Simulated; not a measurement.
# Polarisability and absorbance of two-dimensional GeF4 (model structure), part 2 of 2

Wanted: the polarisability per area and the absorbance of a GeF4 (model structure) sheet. The structure is a model built here, which may or may not match a known phase.

DFT, PBE, plane-wave PAW, default files, scalar-relativistic, independent-particle optical response without local fields.

So far. Step 3 (Ground state and bands): There is a gap, 4.35 eV on the path, so no carriers' term is needed. The cell is left with forces up to 0.01 eV/Å after its relaxation.

### Step 4. Spectrum

The spectrum is a sum over vertical transitions between filled and empty bands at the fixed density, so many empty bands are needed.

This step: DFT, PBE, plane-wave PAW, default files, scalar-relativistic, independent-particle optical response without local fields.

Contents of input.yaml:

```yaml
crystal:
  lattice:
    - [3.8438722143, 0.0, 0.0]
    - [3.8438722143, 3.8438722143, 0.0]
    - [0.0, 0.0, 18.43]
  atoms:
    - { symbol: Ge, position: [0.0, 0.0, 0.5] }
    - { symbol: F, position: [0.5, 0.5, 0.5] }
    - { symbol: F, position: [0.5, 0.0, 0.5] }
    - { symbol: F, position: [0.0, 0.0, 0.5930203843] }
    - { symbol: F, position: [0.0, 0.0, 0.4069796157] }
kpoints:
  mp_grid: { grid: [10, 10, 1] }
scf:
  occupations: { method: fixed }
hamiltonian:
  xc: pbe
  pseudopotentials: { kind: paw }
output:
  optics:
    e_range: [0, 15]
    de: 0.05
    sigma: 0.1
    nscf_kmesh: { grid: [14, 14, 1] }
    bands: { spectra_wanted_up_to: 15 }
```

Command:

```bash
$ dft run input.yaml --threads 4 --pin off --max-ram 8192MiB --backend cpu --events-out ev --progress --plain --runs-dir out
```

Numbers of over 12 decimals in the logs are rounded to 6 here.

Output:

```text
[...]
Crystal: 5 atoms, lattice volume = 272.310 Å³
Basis set: ecut = 420 eV, 5341 PW (Γ)
Bands: 26, of which v1, the nominal top of the filled ones, is band 21 counted from 1 (20 counted from 0)
Symmetry: 16 space group operations
[...]
k-points: 21 of 100
[...]
SCF iter   1: F=—  HF=-7528.723343 eV  |F-HF|=—  |Δ(HF+E_count)|=         —  Δρ=1.17e-3  dr2=1.49e-3  ethr=1.77e-3  ⟨swp⟩=4.9  Hψ=2133  notcnv=0  defer=52
[...]
SCF iter   9: F=-7528.724794 eV  HF=-7528.724794 eV  |F-HF|=7.28e-12  |Δ(HF+E_count)|=  1.64e-11  Δρ=3.89e-8  dr2=2.43e-12  ethr=1.00e-12  ⟨swp⟩=11.3  Hψ=2110  notcnv=0
SCF 1 converged in 9 iterations: F = -7528.724794 eV  dr2 = 2.43e-12
[...]
output.optics: what the bands over the 50 summed would add to eps1, eps2 and the energy-loss function is held between a lower and an upper bound (10 Lanczos steps). eps1, eps2 and their loss function (loss_summed_bands) are given on every row as the summed bands alone make them. Along an axis, on a row where the two bounds hold the loss function to about 1 % of the greater of itself and 0.5 % of |1/eps|, its cell (loss_completed) is given, with the completed eps1 and eps2 that it is formed of (a cell that is left empty reads nan in the table and null in the record). The two bounds hold it so along every axis on all 301 rows up to 15.000 eV. [rest of the remark cut]
SCF converged after 9 iterations
Free energy (F): -7528.724794 eV
[...]
Internal energy: -7528.724794 eV  (E = F + TS)
E sigma→0 (E₀):  -7528.724794 eV
Fermi energy:    -7.975093 eV
[...]
--- Band table (eV; the first three rows and the last of 21) ---
  k-point 0: bands = [... 17 lower, -8.5399, -8.5399, -8.3022, -8.3022, -3.6251, 1.8404, 1.9001, 2.7531, ... 1 higher]
  k-point 1: bands = [... 17 lower, -8.5379, -8.4479, -8.3390, -8.3022, -3.4905, 1.9460, 1.9960, 2.8552, ... 1 higher]
  k-point 2: bands = [... 17 lower, -8.5323, -8.4353, -8.3020, -8.2740, -3.0983, 2.2537, 2.2834, 3.1487, ... 1 higher]
  k-point 20: bands = [... 17 lower, -8.9237, -8.7933, -7.9751, -7.9751, 0.5797, 1.3960, 1.3960, 4.9769, ... 1 higher]
```

Run time: 19 s. Hardware: 4 threads of Intel Xeon Platinum 8375C at 2.90GHz (Ice Lake), shared host; peak memory 1.2 GiB.

Numbers from this step:

* static polarisability along x: 0.4815 Å
* onset (0.5 % absorbance, or the direct gap if higher): 4.695 eV
* strongest absorbance peak: 11.48 eV
* peak absorbance: 6.449 %
* least direct gap on the mesh: 4.677 eV
* bands summed: 50
* spectra valid up to: 19.35 eV
* program's estimate of the k-sum error in Im epsilon: 0.08 %
* electrons in the f-sum: 9.413

The absorbance of the free sheet, E ∥ x or y has structure finer than the step of the table below, so its rows give means over 0.25 eV, whole bins alone (the curve runs from 0 to 15 eV). Peaks (eV: height): 8.200: 3.18, 10.750: 6.20, 11.500: 6.43, 12.250: 4.89, 13.500: 5.67.

Absorbance of the free sheet, E ∥ x or y against photon energy; means over each step:

photon energy (eV), absorbance of the free sheet, E ∥ x or y (%) and a bar:
```
     4.25       0.00 
     4.50       0.04 
     4.75       0.61 ###
     5.00       0.78 ####
     5.25       0.72 ####
     5.50       0.68 ###
     5.75       0.74 ####
     6.00       1.40 #######
     6.25       1.52 ########
     6.50       1.55 ########
     6.75       1.73 #########
     7.00       1.58 ########
     7.25       1.36 #######
     7.50       1.28 ######
     7.75       1.24 ######
     8.00       1.63 ########
     8.25       2.56 #############
     8.50       1.17 ######
     8.75       0.69 ###
     9.00       0.42 ##
     9.25       0.26 #
     9.50       0.15 #
     9.75       0.14 #
    10.00       2.26 ###########
    10.25       4.45 ######################
    10.50       5.13 #########################
    10.75       5.89 #############################
    11.00       5.06 #########################
    11.25       5.21 ##########################
    11.50       6.06 ##############################
    11.75       4.60 #######################
    12.00       3.86 ###################
    12.25       4.71 #######################
    12.50       4.09 ####################
    12.75       3.83 ###################
    13.00       3.98 ####################
    13.25       4.60 #######################
    13.50       5.37 ###########################
    13.75       4.56 #######################
    14.00       3.45 #################
    14.25       3.06 ###############
    14.50       3.29 ################
    14.75       3.62 ##################
```

The Im polarisability per area, E ∥ x or y has structure finer than the step of the table below, so its rows give means over 0.5 eV, whole bins alone (the curve runs from 0 to 15 eV). Peaks (eV: height): 6.80: 0.428, 8.20: 0.630, 10.75: 0.967, 11.50: 0.939, 12.25: 0.659, 13.50: 0.699.

Table of Im polarisability per area, E ∥ x or y by photon energy; means over each step:

| photon energy (eV) | Im polarisability per area, E ∥ x or y (Å) |
| --- | --- |
| 4.0 | 0 |
| 4.5 | 0.0442 |
| 5.0 | 0.243 |
| 5.5 | 0.196 |
| 6.0 | 0.340 |
| 6.5 | 0.386 |
| 7.0 | 0.362 |
| 7.5 | 0.273 |
| 8.0 | 0.374 |
| 8.5 | 0.248 |
| 9.0 | 0.0766 |
| 9.5 | 0.0261 |
| 10.0 | 0.362 |
| 10.5 | 0.819 |
| 11.0 | 0.794 |
| 11.5 | 0.814 |
| 12.0 | 0.571 |
| 12.5 | 0.545 |
| 13.0 | 0.515 |
| 13.5 | 0.623 |
| 14.0 | 0.418 |
| 14.5 | 0.372 |

Re polarisability per area, E ∥ x or y against photon energy:

| photon energy (eV) | Re polarisability per area, E ∥ x or y (Å) |
| --- | --- |
| 0.0 | 0.481 |
| 0.5 | 0.483 |
| 1.0 | 0.486 |
| 1.5 | 0.492 |
| 2.0 | 0.501 |
| 2.5 | 0.515 |
| 3.0 | 0.533 |
| 3.5 | 0.561 |
| 4.0 | 0.606 |
| 4.5 | 0.727 |
| 5.0 | 0.647 |
| 5.5 | 0.622 |
| 6.0 | 0.692 |
| 6.5 | 0.540 |
| 7.0 | 0.398 |
| 7.5 | 0.432 |
| 8.0 | 0.595 |
| 8.5 | 0.244 |
| 9.0 | 0.419 |
| 9.5 | 0.631 |
| 10.0 | 1.20 |
| 10.5 | 0.745 |
| 11.0 | 0.367 |
| 11.5 | 0.196 |
| 12.0 | 0.181 |
| 12.5 | 0.0735 |
| 13.0 | 0.163 |
| 13.5 | 0.0987 |
| 14.0 | -0.0525 |
| 14.5 | 0.101 |
| 15.0 | 0.0378 |

### Step 5. Static response with local fields

A static field by perturbation theory: the induced potential is included, and the Born charges come with it.

This step: DFT, PBE, plane-wave PAW, default files, scalar-relativistic, static field response by perturbation theory with local fields.

input.yaml, the sections that differ from step 4:

```yaml
crystal:
  lattice:
    - [3.8438722143, 0.0, 0.0]
    - [3.8438722143, 3.8438722143, 0.0]
    - [0.0, 0.0, 18.43]
  atoms:
    - { symbol: Ge, position: [0.0, 0.0, 0.5] }
    - { symbol: F, position: [0.5, 0.5, 0.5] }
    - { symbol: F, position: [0.5, 0.0, 0.5] }
    - { symbol: F, position: [0.0, 0.0, 0.5930203843] }
    - { symbol: F, position: [0.0, 0.0, 0.4069796157] }
  periodic: [true, true, false]
dielectric: {}
# kpoints, scf, hamiltonian: as in step 4
# output: removed
```

Output:

```text
[...]
Warning: crystal.symmetry: narrowed to the stabiliser of the run's FFT grids — unitary ops 16 → 8. A dielectric: run reduces its k-points by its symmetry operations and, unless it solves one direction alone, fills in the field directions that it does not solve by them, which is exact only for operations that map its FFT grids onto themselves: under any other, a row that it fills in would bear another direction's share of the grids' error, or an atom's Born charges a like atom's. Excluded: 8 operations. The run can therefore solve more perturbations, solve them on more k-points, or both, and cost more. [rest of the remark cut]
[...]
Crystal: 5 atoms, lattice volume = 452.975 Å³
Basis set: ecut = 420 eV, 8919 PW (Γ), exchange–correlation on 54×108×432 points (8 copies of the dense FFT grid, shifted against one another)
Bands: 26, of which v1, the nominal top of the filled ones, is band 21 counted from 1 (20 counted from 0)
Symmetry: 16 space group operations
k-points: 36 of 100 (irreducible under 2 space group operations, time reversal used)
[...]
SCF iter   1: F=—  HF=-7528.722626 eV  |F-HF|=—  |Δ(HF+E_count)|=         —  Δρ=8.80e-4  dr2=1.50e-3  ethr=1.77e-3  ⟨swp⟩=5.6  Hψ=4224  notcnv=0  defer=102
[...]
SCF iter   9: F=-7528.724478 eV  HF=-7528.724478 eV  |F-HF|=6.00e-11  |Δ(HF+E_count)|=  3.85e-10  Δρ=9.77e-8  dr2=2.74e-11  ethr=1.00e-12  ⟨swp⟩=15.8  Hψ=4513  notcnv=0
SCF 1 converged in 9 iterations: F = -7528.724478 eV  dr2 = 2.74e-11
[...]
DFPT response loops at Γ: preconditioner auto → none (the input reference at scf.mixing.eps_inf says where Resta's filter doesn't serve); β = 0.50; Broyden in place of MSR1
SCF converged after 9 iterations
Free energy (F): -7528.724478 eV
[...]
Internal energy: -7528.724478 eV  (E = F + TS)
E sigma→0 (E₀):  -7528.724478 eV
Fermi energy:    -10.635250 eV
[...]
--- Band table (eV; the first three rows and the last of 36) ---
  k-point 0: bands = [... 17 lower, -11.2002, -11.2002, -10.9624, -10.9624, -6.2853, -0.8085 (-0.8086°), -0.7651 (-0.7652°), 0.2266, ... 1 higher]
  k-point 1: bands = [... 17 lower, -11.1981, -11.1080, -10.9991, -10.9624, -6.1507, -0.7027 (-0.7028°), -0.6690 (-0.6691°), 0.3281, ... 1 higher]
  k-point 2: bands = [... 17 lower, -11.1925, -11.0954, -10.9622, -10.9341, -5.7585, -0.3949 (-0.3950°), -0.3812 (-0.3813°), 0.6197, ... 1 higher]
  k-point 35: bands = [... 17 lower, -11.3829, -11.1778, -10.9601, -10.6490, -4.1222, -0.7315, 1.4867, 1.5705, ... 1 higher]
  ° read free of the cell's end (the report's vacuum.weakly_bound_levels)
--- Dielectric response (ions clamped): 2 representative field directions + reference, on 36 of 100 k-points (Σ response iterations 15) ---
  ε∞ (high-frequency dielectric tensor):
        1.189113    -0.000000    -0.000000
        0.000000     1.189113     0.000000
        0.000000    -0.000000     1.086067
  α∞ (the layer's polarisability for a field applied outside it; Å, Gaussian; ε∞ is over the cell's 30.657 Å):
        0.461369    -0.000000    -0.000000
        0.000000     0.461369     0.000000
        0.000000    -0.000000     0.209973
  Born effective charges Z* (e; rows j = field, columns β = displacement):
    site 0:
         4.40450   -0.00000    0.00000
         0.00000    4.40450    0.00000
         0.00000    0.00000    1.34129
    site 1:
        -0.57744   -0.00000    0.00000
         0.00000   -2.50012    0.00000
        -0.00000    0.00000   -0.23004
    site 2:
        -2.50012   -0.00000    0.00000
         0.00000   -0.57744    0.00000
        -0.00000    0.00000   -0.23004
    site 3:
        -0.66347    0.00000    0.00000
        -0.00000   -0.66347    0.00000
         0.00000    0.00000   -0.44060
    site 4:
        -0.66347    0.00000   -0.00000
         0.00000   -0.66347    0.00000
        -0.00000    0.00000   -0.44060
  Z* charge neutrality: 3.475e-5 e pre-enforcement
  k-mesh period / interband length: 30.7 Å / 0.97 Å = 31.50 at k = (0.0000, 0.0000, 0.0000), direct gap 4.677 eV — 14 or more, which is no proof of convergence; an axis of the mesh has one division: compare the results on two meshes, or along an axis of vacuum in a longer cell
```

Run time: 42 s. Hardware: 4 threads; peak memory 2.1 GiB.

Numbers from this step:

```
static polarisability along x : 0.4614 Å
```

Polarisability per area with local fields (Å):

```
0.4614 0.0000 0.0000
0.0000 0.4614 0.0000
0.0000 0.0000 0.2100
```

Diagonal elements. Born, by row:

| atom | Z*xx (e) | Z*yy (e) | Z*zz (e) |
| --- | --- | --- | --- |
| Ge1 | 4.404 | 4.404 | 1.341 |
| F2 | -0.577 | -2.5 | -0.23 |
| F3 | -2.5 | -0.577 | -0.23 |
| F4 | -0.663 | -0.663 | -0.441 |
| F5 | -0.663 | -0.663 | -0.441 |

The principal values of the polarisability per area with local fields are 0.2100, 0.4614 and 0.4614 Å.

### Step 6. Summary of results

```yaml
gap_on_the_path: 4.35 eV
least_direct_gap_on_the_path: 4.68 eV
static_polarisability_along_x: 0.481 Å
onset_0p5_absorbance_or_the_direct_gap_if_higher: 4.70 eV
strongest_absorbance_peak: 11.5 eV
peak_absorbance: 6.45 %
static_polarisability_along_x_static_response_with_local_fields: 0.461 Å
```

**Reading.** At this level (PBE, independent particles) the GeF4 sheet has a static in-plane polarisability of 0.48 Å (0.46 Å with local fields) and absorbs 0.0 % of green light at normal incidence. The gap is indirect (4.35 eV), so absorption without phonons can begin only at the direct gap of 4.68 eV. In the base run the highest peak of the absorbance is 6.4 % of normally incident light, at 11.48 eV (E ∥ x, up to 15 eV). With local fields and the functional's kernel the static response is 0.461 against 0.481 for independent particles (-4 %). In the base spectrum excitons and phonon-assisted transitions are missing, and so are local fields; PBE gaps are as a rule too small, which pulls the onset down and the polarisability up. In the base run ε includes the program's bounded estimate of what the bands above those summed add. In the base run the cell is 18.4 Å high, and the in-plane polarisability is (ε − 1) times that height over 4π; a run in another cell uses its own height.

[Logs are printed without paths, hosts, clocks, repeated set-up lines and the standing remarks that a program may print on its own settings, such as how far it seeks lower states.]

[Hosts, paths, dates, database ids (printed as entryN), source tags and the programs' standing remarks are cut or masked in the printed files.]
